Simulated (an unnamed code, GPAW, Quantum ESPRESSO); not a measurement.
# AlP: valence-band photoemission, part 6 of 6

Wanted: projected DOS of AlP, weighted into photoemission and X-ray emission spectra, at several levels of theory.

unnamed code, Quantum ESPRESSO 7.5 and GPAW 26.7.0; DFT, PBE, plane-wave PAW, default files, scalar-relativistic (the session's first sound run).

So far. Step 4 (The same cell in Quantum ESPRESSO): At this level the gap is 1.57 eV on the k-mesh of the self-consistent run, which can miss the band edges. Step 7 (Quantum ESPRESSO: bands): The path shows an indirect gap of 1.57 eV (valence top at Γ, conduction bottom at X). The least direct gap is 3.31 eV.

The database entry behind the starting cell differs from later determinations by our own check (0.1 to 0.3 % short, probably kX units), so it need not match the best structure at ambient conditions.

## Step 8: The same cell in GPAW

This step: DFT, PBE, PAW datasets of GPAW, plane waves, scalar-relativistic (GPAW 26.7.0).

GPAW, with its own PAW datasets and plane waves, is a further check on the main run's cell.

Contents of run.py:

```python
import json
import numpy as np
from ase import Atoms
from ase.parallel import paropen
from gpaw import GPAW, PW, FermiDirac, Mixer, MixerDif, setup_paths

atoms = Atoms(['P', 'Al'],
              cell=[[0.0, 2.7255, 2.7255], [2.7255, 0.0, 2.7255], [2.7255, 2.7255, 0.0]],
              scaled_positions=[[0.75, 0.75, 0.75], [0.0, 0.0, 0.0]],
              pbc=(True, True, True))
params = dict(mode=PW(420),
              xc='PBE',
              kpts={'size': (10, 10, 10), 'gamma': True},
              occupations=FermiDirac(0.02),
              nbands=-8,
              maxiter=200,
              txt='gs.txt')
atoms.calc = calc = GPAW(**params)
atoms.get_potential_energy()
ef = calc.get_fermi_level()
nk, ns = len(calc.get_ibz_k_points()), calc.get_number_of_spins()
out = dict(free=atoms.get_potential_energy(force_consistent=True), ef=ef, nel=calc.get_number_of_electrons(), cell=atoms.cell[:], frac=atoms.get_scaled_positions(wrap=False),
           eig=[[calc.get_eigenvalues(k, s) for k in range(nk)] for s in range(ns)], forces=atoms.get_forces(apply_constraint=False))
dense = calc.fixed_density(kpts={'size': (14, 14, 14), 'gamma': True}, txt='dos.txt')
out['eig_dense'] = [[dense.get_eigenvalues(k, s) for k in range(len(dense.get_ibz_k_points()))] for s in range(ns)]
dos = dense.dos(shift_fermi_level=False)
e = ef + np.arange(-30, 12, 0.05)
out['e'], out['dos'] = e - ef, dos.raw_dos(e, width=0.1)
kpts = [[0.0, 0.0, 0.0], [-0.033333, -0.033333, 0.0], [-0.066667, -0.066667, 0.0], [-0.1, -0.1, 0.0], ..., [-0.5, -0.5, 0.0]]  # list cut here
bands = calc.fixed_density(kpts=kpts, symmetry='off', txt='bands.txt', convergence={'bands': -2})
out['band_e'] = [[bands.get_eigenvalues(k, s) for k in range(len(kpts))] for s in range(ns)]
with paropen('out.json', 'w') as f:
    json.dump(out, f, default=lambda a: a.tolist())
```

Command:

```console
> OMP_NUM_THREADS=1 mpirun -n 4 gpaw python run.py > run.log
```

Numbers of over 12 decimals in the logs are rounded to 6 here.

The program printed:

```text
__  _  _
 | _ |_)|_||  |
 |__||  | ||/\| - 26.7.0

units:  Angstrom and eV
cores:  4
OpenMP: True

Versions:

Paths:

Git-hashes:

OMP_NUM_THREADS: 1

Environment variables:
  GPAW_CPUPY:          False
  GPAW_DEBUG:          False
  GPAW_MPI_BACKEND:    cgpaw
  GPAW_MPI_OPTIONS:    None
  GPAW_NO_C_EXTENSION: False
  GPAW_NO_GPU_MPI:     False
  GPAW_TRACE:          False
  GPAW_USE_GPUS:       False

Input parameters:
  mode=PW(ecut=420.0),
  kpts=MonkhorstPack(size=(10, 10, 10), gamma=True),
  maxiter=200,
  nbands=-8,
  occupations=Occupations(name='fermi-dirac', width=0.02, fixmagmom=False),
  xc=XC(name='PBE')

Diagonalizing LCAO Hamiltonian
Converting LCAO to pw mode

                    P

       Al

Atoms  # Å, Bohr magnetons
|   | symbol |        x |        y |        z |    initial magnetic moments |
|---|--------|----------|----------|----------|-----------------------------|
| 0 |      P | 4.088250 | 4.088250 | 4.088250 | ( 0.0000,  0.0000,  0.0000) |
| 1 |     Al | 0.000000 | 0.000000 | 0.000000 | ( 0.0000,  0.0000,  0.0000) |

Unit cell  # Å
| periodic |        x |        y |        z |  lengths |    angles |
|----------|----------|----------|----------|----------|-----------|
|      yes | 0.000000 | 2.725500 | 2.725500 | 3.854439 | 60.000000 |
|      yes | 2.725500 | 0.000000 | 2.725500 | 3.854439 | 60.000000 |
|      yes | 2.725500 | 2.725500 | 0.000000 | 3.854439 | 60.000000 |

Number of symmetries: 24
Symmetry operations  # r_c * U_cc + t_c -> r_c
|    | kind |            matrix            |
|----|------|------------------------------|
|  0 |  E   |  1, 0, 0,  0, 1, 0,  0, 0, 1 |
|  1 |  σ   |  1, 0, 0,  0, 0, 1,  0, 1, 0 |
|  2 |  σ   |  1, 0,-1,  0, 1,-1,  0, 0,-1 |
|  3 |  C3  |  1, 0,-1,  0, 0,-1,  0, 1,-1 |
|  4 |  C3  |  1,-1, 0,  0,-1, 1,  0,-1, 0 |
|  5 |  σ   |  1,-1, 0,  0,-1, 0,  0,-1, 1 |
|  6 |  σ   |  0, 1, 0,  1, 0, 0,  0, 0, 1 |
|  7 |  C3  |  0, 1, 0,  0, 0, 1,  1, 0, 0 |
|  8 |  C2  |  0, 1,-1,  1, 0,-1,  0, 0,-1 |
|  9 |  S4  |  0, 1,-1,  0, 0,-1,  1, 0,-1 |
| 10 |  C3  |  0, 0, 1,  1, 0, 0,  0, 1, 0 |
| 11 |  σ   |  0, 0, 1,  0, 1, 0,  1, 0, 0 |
| 12 |  S4  |  0, 0,-1,  1, 0,-1,  0, 1,-1 |
| 13 |  C3  |  0, 0,-1,  0, 1,-1,  1, 0,-1 |
| 14 |  S4  |  0,-1, 1,  1,-1, 0,  0,-1, 0 |
| 15 |  C2  |  0,-1, 1,  0,-1, 0,  1,-1, 0 |
| 16 |  C3  |  0,-1, 0,  1,-1, 0,  0,-1, 1 |
| 17 |  S4  |  0,-1, 0,  0,-1, 1,  1,-1, 0 |
| 18 |  S4  | -1, 1, 0, -1, 0, 1, -1, 0, 0 |
| 19 |  C3  | -1, 1, 0, -1, 0, 0, -1, 0, 1 |
| 20 |  C3  | -1, 0, 1, -1, 1, 0, -1, 0, 0 |
| 21 |  S4  | -1, 0, 1, -1, 0, 0, -1, 1, 0 |
| 22 |  σ   | -1, 0, 0, -1, 1, 0, -1, 0, 1 |
| 23 |  C2  | -1, 0, 0, -1, 0, 1, -1, 1, 0 |

BZ-sampling:
  Number of BZ points: 1000
  Number of IBZ points: 47

  Monkhorst-Pack size: [10, 10, 10]
  Monkhorst-Pack shift: [0.05, 0.05, 0.05]

K-points  # in reciprocal-cell coordinates
|     |                                coordinates |     weight |
|-----|--------------------------------------------|------------|
|   0 | (  0.00000000,   0.00000000,   0.00000000) | 0.00100000 |
|   1 | (  0.10000000,   0.10000000,   0.00000000) | 0.00600000 |
|   2 | (  0.10000000,   0.10000000,   0.10000000) | 0.00800000 |
|   3 | (  0.20000000,   0.10000000,   0.10000000) | 0.01200000 |
|   4 | (  0.20000000,   0.20000000,   0.00000000) | 0.00600000 |
|   5 | (  0.20000000,   0.20000000,   0.10000000) | 0.02400000 |
|   6 | (  0.20000000,   0.20000000,   0.20000000) | 0.00800000 |
|   7 | (  0.30000000,   0.20000000,   0.10000000) | 0.02400000 |
|   8 | (  0.30000000,   0.20000000,   0.20000000) | 0.02400000 |
|   9 | (  0.30000000,   0.30000000,   0.00000000) | 0.00600000 |
| ... |                                            |            |
|  46 | (  0.50000000,   0.50000000,   0.50000000) | 0.00400000 |

Plane wave coefficients: 804
Cutoff: 420.0 eV

Spin-components: 1 (collinear spins)
Bands:           12
Projectors:      10
Spin-degeneracy: 2
Datatype:        complex128

  Storage: CPU
  Wave functions: 6_758_976 bytes (1_689_744 per core)
  Projectors: 11_828_208 bytes (2_957_052 per core)

Parallelization:
  kpt:    4
  domain: 1
  band:   1

Density:
  Valence electrons: 8.0
  Components: 1
  Grid points: [20 20 20]
  Charge: 0.0  # |e|

Potential:
  Grid points: [20 20 20]

species:
  P:
    name:    Phosphorus
    Z:       15.0
    valence: 5
    core:    10
    charge:  0.0  # [|e|]
    file:    P.PBE.gz
    compensation charges:
      type: gauss
      rc: 0.30  # [Å]
      lmax: 2
    cutoffs:
      filter: 1.69  # [Å]
      core: 1.81  # [Å]
    projectors
    | kind |    occ | energy [eV] | rcut [Å] |
    |------|--------|-------------|----------|
    |   3s |  2.000 |     -13.968 |    0.953 |
    |   3p |  3.000 |      -5.506 |    0.953 |
    |    s |        |      13.244 |    0.953 |
    |    p |        |      21.705 |    0.953 |
    |    d |        |       0.000 |    0.953 |

    Using partial waves for P as LCAO basis

  Al:
    name:    Aluminium
    Z:       13.0
    valence: 3
    core:    10
    charge:  0.0  # [|e|]
    file:    Al.PBE.gz
    compensation charges:
      type: gauss
      rc: 0.34  # [Å]
      lmax: 2
    cutoffs:
      filter: 1.91  # [Å]
      core: 2.36  # [Å]
    projectors
    | kind |    occ | energy [eV] | rcut [Å] |
    |------|--------|-------------|----------|
    |   3s |  2.000 |      -7.753 |    1.085 |
    |   3p |  1.000 |      -2.712 |    1.085 |
    |    s |        |      19.459 |    1.085 |
    |    p |        |      24.499 |    1.085 |
    |    d |        |       0.000 |    1.085 |

    Using partial waves for Al as LCAO basis

Reference energy: -15906.336924  # eV

eigensolver:
  PPCG
  Converge bands: occupied
  niter=2

density mixing:
  MSR1-Mixer
  Pratt-step length: 0.05
  Maximum mixing coefficient: 0.75
  Old densities: 10
  SVD Regularization: 0.005
  Good broyden scale: 1.0
  Trust region scale: 1.0
  Backstep threshold: 4.0
  History deletion threshold: 6.0
  Fourier metric: weight=20.0, sigma=0.015

occupation numbers:
  Fermi-Dirac:
    width: 0.0200  # eV

poisson solver:
  ecut: 3360.0  # eV

xc functional:
  name: PBE with 2 nearest neighbor stencil

convergence criteria:
- Maximum [total energy] change in last 3 cyles: 0.0005 eV / valence electron
- Maximum integral of absolute [dens]ity change: 0.0001 electrons / valence electron
- Maximum integral of absolute [eigenst]ate change: 4e-08 eV^2 / valence electron
maximum number of iterations: 200

SCF iterations
|iter     |      energy | eigst |  dens |
|---------|-------------|-------|-------|
|iter:   1|  -10.567145 | -0.23 |       |
|iter:   2|  -10.520607 | -2.37 | -0.78 |
|iter:   3|  -10.323310 | -1.82 | -0.81 |
|iter:   4|  -10.325099 | -3.34 | -1.48 |
|iter:   5|  -10.325441c| -4.39 | -2.04 |
|iter:   6|  -10.325476c| -5.93 | -2.77 |
|iter:   7|  -10.325477c| -7.55c| -3.71 |
|iter:   8|  -10.325477c| -8.71c| -4.21c|

Converged in 8 steps
Energy contributions relative to reference atoms: (reference = -15906.336924)

Energy contributions:
  Kinetic:          15.288671
  Coulomb:         -13.374217
  Zero:             -0.022888
  External:          0.000000
  Xc:              -12.217042
  Entropy:          -0.000000
  Spinorbit:         0.000000
  ----------------------------
  Free energy:     -10.325477
  Extrapolated:    -10.325477

dipole moment: (-6.401065, -6.401065, -6.401065)  # |e|*Ang

Fermi level: 5.357
Eigenvalues  # (at kpt = [0.000, 0.000, 0.000])
| band index |      eig [eV] | occ [0-2] |
|------------|---------------|-----------|
|          0 |        -7.240 |     2.000 |
|          1 |         4.296 |     2.000 |
|          2 |         4.296 |     2.000 |
|          3 |         4.296 |     2.000 |
|          4 |         7.640 |     0.000 |
|          5 |         8.862 |     0.000 |
|          6 |         8.862 |     0.000 |
|          7 |         8.862 |     0.000 |
|          8 |        13.110 |     0.000 |
|          9 |        13.110 |     0.000 |
|         10 |        14.649 |     0.000 |
|         11 |        16.604 |     0.000 |

Gap: 1.568 eV
Transition (v -> c):
  (s=0, k=0, n=3, [0.00, 0.00, 0.00]) -> (s=0, k=41, n=4, [0.50, 0.50, 0.00])
Direct/indirect transitions are different
Direct gap: 3.344 eV
Transition at: (s=0, k=0, n=3, [0.00, 0.00, 0.00])

Forces  # eV/Ang
|        x |        y |       z |
|----------|----------|---------|
| -0.00000 | -0.00000 | 0.00000 |  # P    0
|  0.00000 | -0.00000 | 0.00000 |  # Al   1

  Forces: 0.014  #

Max RSS: 201.977  # MiB
```

This step gave:

```yaml
free_energy: -10.33 eV
fermi_energy: 5.357 eV
gap_on_the_path: 1.568 eV
least_direct_gap_on_the_path: 3.344 eV
gap_from_the_dos_mesh: 1.568 eV
```

Electronic bands along the path, in eV, zero at the valence-band maximum; v1 is the highest filled band, c1 the lowest empty one:

```
          point      v4     v3     v2     v1    c1    c2     c3     c4
              Γ  -11.54   0.00   0.00   0.00  3.34  4.57   4.57   4.57
0.47 of the way  -10.76  -2.65  -1.19  -1.19  3.01  4.28   6.84   6.84
              X   -9.18  -5.33  -2.12  -2.12  1.57  2.47  11.12  11.12
0.53 of the way   -9.17  -5.23  -2.75  -2.01  1.98  3.31   9.89  10.23
              U   -9.21  -5.04  -3.44  -1.74  2.43  5.12   8.48   8.77
      jump to K   -9.21  -5.04  -3.44  -1.74  2.43  5.12   8.48   8.77
0.53 of the way  -10.68  -3.21  -1.76  -0.35  4.35  5.14   5.39   6.19
              Γ  -11.54   0.00   0.00   0.00  3.34  4.57   4.57   4.57
0.53 of the way  -10.79  -3.43  -0.48  -0.48  3.29  5.15   5.15   7.21
              L   -9.84  -5.55  -0.77  -0.77  2.83  4.82   4.82   8.30
0.47 of the way   -9.56  -5.23  -2.47  -1.40  3.93  4.48   6.66   7.87
              W   -9.13  -4.93  -3.19  -2.83  4.32  5.96   6.15   6.40
0.47 of the way   -9.15  -5.14  -2.72  -2.55  2.78  3.73   8.47   8.84
              X   -9.18  -5.33  -2.12  -2.12  1.57  2.47  11.12  11.12
```

The electronic bands as a text plot (rows in eV, shown from -8.0 to 4.6 only):

```
    4.3 |++++ +                +++++ ++             ++  ++++
    3.8 | + ++ +        +     +     ++  ++++         +++    ++
    3.3 |+    + ++     +    ++        ++    +++    ++         +
    2.7 |      +  +++ +   ++                   ++++          + ++
    2.2 |       +++  +  ++                                    +
    1.7 |          +++++                                       ++
    1.2 |
    0.6 |
    0.1 |*                        ********
   -0.4 | ***                  ***  *** * *****
   -0.9 |  * **              **   ***    *     ******
   -1.5 |   ** **         ***    * *               ****
   -2.0 |        *********      * *       *          * **       *
   -2.5 |     *        *       * *         *          *  *  ****
   -3.0 |      *        *    **             *          ** ***
   -3.5 |       *        ****   *                        *
   -4.1 |        *             *             *
   -4.6 |         *         ***               *
   -5.1 |          *********                   **    ************
   -5.6 |                                        ****
   -6.2 |
   -6.7 |
   -7.2 |
   -7.7 |
         Γ           X  U|K            Γ         L        W     X
```

The DOS has structure finer than the step of the table below, so its rows give means over 0.5 eV, whole bins alone (the curve runs from -12.6 to 7.96 eV). Peaks (eV: height): -4.94: 2.62, -1.64: 2.09, 3.56: 2.30, 4.76: 2.87, 5.66: 2.15, 6.36: 1.92, 7.66: 2.16.

DOS against E, zero at the valence-band maximum; means over each step:

E (eV), DOS (states/eV/cell) and a bar:
```
    -12.0       0.00 
    -11.5       0.09 ##
    -11.0       0.35 ######
    -10.5       0.58 #########
    -10.0       1.05 #################
     -9.5       1.51 ########################
     -9.0       0.42 #######
     -8.5       0.00 
     -8.0       0.00 
     -7.5       0.00 
     -7.0       0.00 
     -6.5       0.00 
     -6.0       0.00 
     -5.5       0.29 #####
     -5.0       1.82 #############################
     -4.5       0.73 ############
     -4.0       0.39 ######
     -3.5       0.64 ##########
     -3.0       1.08 #################
     -2.5       1.20 ###################
     -2.0       1.63 ##########################
     -1.5       1.65 ##########################
     -1.0       1.55 #########################
     -0.5       0.85 ##############
      0.0       0.17 ###
      0.5       0.00 
      1.0       0.00 
      1.5       0.03 
      2.0       0.19 ###
      2.5       0.46 #######
      3.0       0.89 ##############
      3.5       1.64 ##########################
      4.0       1.31 #####################
      4.5       1.15 ##################
      5.0       1.88 ##############################
      5.5       1.65 ##########################
      6.0       1.12 ##################
      6.5       1.44 #######################
      7.0       1.02 ################
      7.5       1.40 ######################
```

## Step 9: One cell, several programs

Same cell, functional and SCF mesh; potentials, basis and cutoffs are each program's own. Levels count from each run's own zero.

```csv
quantity,unnamed code,QE,GPAW
gap on the path (eV),1.57,1.57,1.57
```

## Step 10: Other settings

This step: DFT, PBE, plane-wave PAW, default files, scalar-relativistic; changed: accuracy = "low" (unnamed code).

Other settings are tried.

Contents of input.yaml:

```yaml
crystal:
  lattice:
    - [0.0, 2.7255, 2.7255]
    - [2.7255, 0.0, 2.7255]
    - [2.7255, 2.7255, 0.0]
  atoms:
    - { symbol: P, position: [0.75, 0.75, 0.75] }
    - { symbol: Al, position: [0.0, 0.0, 0.0] }
kpoints:
  mp_grid: { grid: [10, 10, 10] }
scf:
  occupations: { method: fermi_dirac, width: 0.02 }
  n_extra_bands: 8
hamiltonian:
  xc: pbe
  pseudopotentials: { kind: paw }
output:
  forces: true
  stress: true
  dos:
    projected: true
    de: 0.05
    e_range: [-30, 12]
    nscf_kmesh: { grid: [16, 16, 16] }
accuracy: low
```

Command:

```console
> dft run input.yaml --threads 4 --pin off --max-ram 8192MiB --backend cpu --events-out ev --progress --plain --runs-dir out
```

The program printed:

```text
[...]
Crystal: 2 atoms, lattice volume = 40.492 Å³
Basis set: ecut = 420 eV, 749 PW (Γ), exchange–correlation on 54×54×54 points (8 copies of the dense FFT grid, shifted against one another)
Bands: 12, of which v1, the nominal top of the filled ones, is band 4 counted from 1 (3 counted from 0)
Symmetry: 24 space group operations
[...]
k-points: 47 of 1000 (time reversal used)
[...]
SCF iter   1: F=—  HF=-1294.433583 eV  |F-HF|=—  |Δ(HF+E_count)|=         —  Δρ=1.25e-3  dr2=1.00e-3  ethr=1.77e-3  ⟨swp⟩=6.3  Hψ=4577  notcnv=0
[...]
SCF iter   6: F=-1294.433496 eV  HF=-1294.433496 eV  |F-HF|=6.52e-10  |Δ(HF+E_count)|=   4.45e-9  Δρ=1.36e-6  dr2=1.06e-9  ethr=1.12e-10  ⟨swp⟩=7.4  Hψ=3530  notcnv=0
SCF 1 converged in 6 iterations: F = -1294.433496 eV  dr2 = 1.06e-9
[...]
SCF converged after 6 iterations
Free energy (F): -1294.433496 eV
[...]
Internal energy: -1294.433496 eV  (E = F + TS)
E sigma→0 (E₀):  -1294.433496 eV
Fermi energy:    5.878973 eV
[...]
--- Stress (GPa, compression-positive) ---
        2.738178       0.000000      -0.000000
       -0.000000       2.738178       0.000000
       -0.000000       0.000000       2.738178
  P = ⅓ Tr σ = 2.7382 GPa (27.382 kbar)
--- Band table (eV; the first three rows and the last of 47) ---
  k-point 0: bands = [-6.4361, 5.0919, 5.0919, 5.0919, 8.4421, 9.6628, 9.6628, 9.6628, ... 4 higher]
  k-point 1: bands = [-6.3248, 4.2359, 4.9930, 4.9930, 8.8279, 9.8559, 9.8559, 9.9406, ... 4 higher]
  k-point 2: bands = [-6.0027, 2.6907, 4.7687, 4.7687, 8.6319, 10.1913, 10.1913, 11.2943, ... 4 higher]
  k-point 46: bands = [-4.0338, 0.1154, 2.0099, 2.3234, 8.9442, 10.0653, 12.0530, 12.3033, ... 4 higher]
```

Wall time 0.93 s (4 threads); peak memory 0.38 GiB; 3.1 s of CPU time.

Residual by cycle:

cycle, log10 residual and a bar from the least value:
```
        1       -3.0 ##############################
        2       -4.3 #######################
        3       -5.3 ###################
        4       -6.3 #############
        5       -8.0 #####
        6       -9.0
```

The setting was moved on purpose (accuracy = "low"), yet the run converged, and its energy lies within 1 meV an atom of the base run's, at the same geometry.

## Step 11: What came out

- least gap on the mesh and the path: 1.57 eV
- strongest listed peak within 13 eV of the zero, at 1486.7 eV: 9.6 eV binding, mostly P 3s
- strongest listed peak within 13 eV of the zero, at 21.2 eV: 1.0 eV binding, mostly P 3p
- PBE (2.3 s on 4 threads): gap 1.57 eV, highest Al Kα peak within 13 eV at 9.6 eV (P 3s)
- PBEsol (1.3 s on 4 threads): gap 1.43 eV, highest Al Kα peak within 13 eV at 9.3 eV (P 3s)
- qe: gap 1.57 eV, highest Al Kα peak within 13 eV at 9.6 eV (P 3s)

In words: AlP is an insulator or semiconductor at the base level (gap 1.57 eV), and its valence spectrum changes with photon energy as the shells' cross sections do. At 21.2 eV the valence spectrum has its highest listed peaks within 10.8 eV at 1.0 eV (P 3p) and 5.0 eV (P 3p). At 1486.7 eV the valence spectrum has its highest listed peaks within 12.6 eV at 1.9 eV (P 3p), 5.0 eV (Al 3s) and 9.6 eV (P 3s). The shell named is the one with most of the intensity, cross sections included, not always the one with most states there. In the main run, from 1486.7 eV towards hard X-rays the P 3s share grows by 19 points, as its cross section falls more slowly with photon energy than those of the shells it gains on. With PBEsol, the gap on the path moves from 1.57 to 1.43 eV. The plane-wave programs agree on the gap on the path to 0.01 eV. At 21.2 eV the area is led by P 3p (85 %), at 8047.8 eV by P 3s (76 %), since cross sections fall faster with photon energy for shells of higher angular momentum. Kohn–Sham levels aren't quasiparticle energies, so peak positions are approximate. Each run has its own recipe for the spectra (widths, photon energies, in some runs the light), so peak heights and places can differ between runs for that reason too. Semilocal Kohn–Sham gaps are too small as a rule.

[Logs are printed without paths, hosts, clocks, repeated set-up lines and the standing remarks that a program may print on its own settings, such as how far it seeks lower states.]

[Hosts, paths, dates, database ids (printed as entryN), source tags and the programs' standing remarks are cut or masked in the printed files.]

[Maps of the electrostatic potential energy from the unnamed code leave out the sawtooth potential of an applied field or a dipole correction, so their vacuum need not be flat; work functions include it.]

[Peak lists hold at most the 14 tallest peaks of each spectrum; further lines can be left out.]
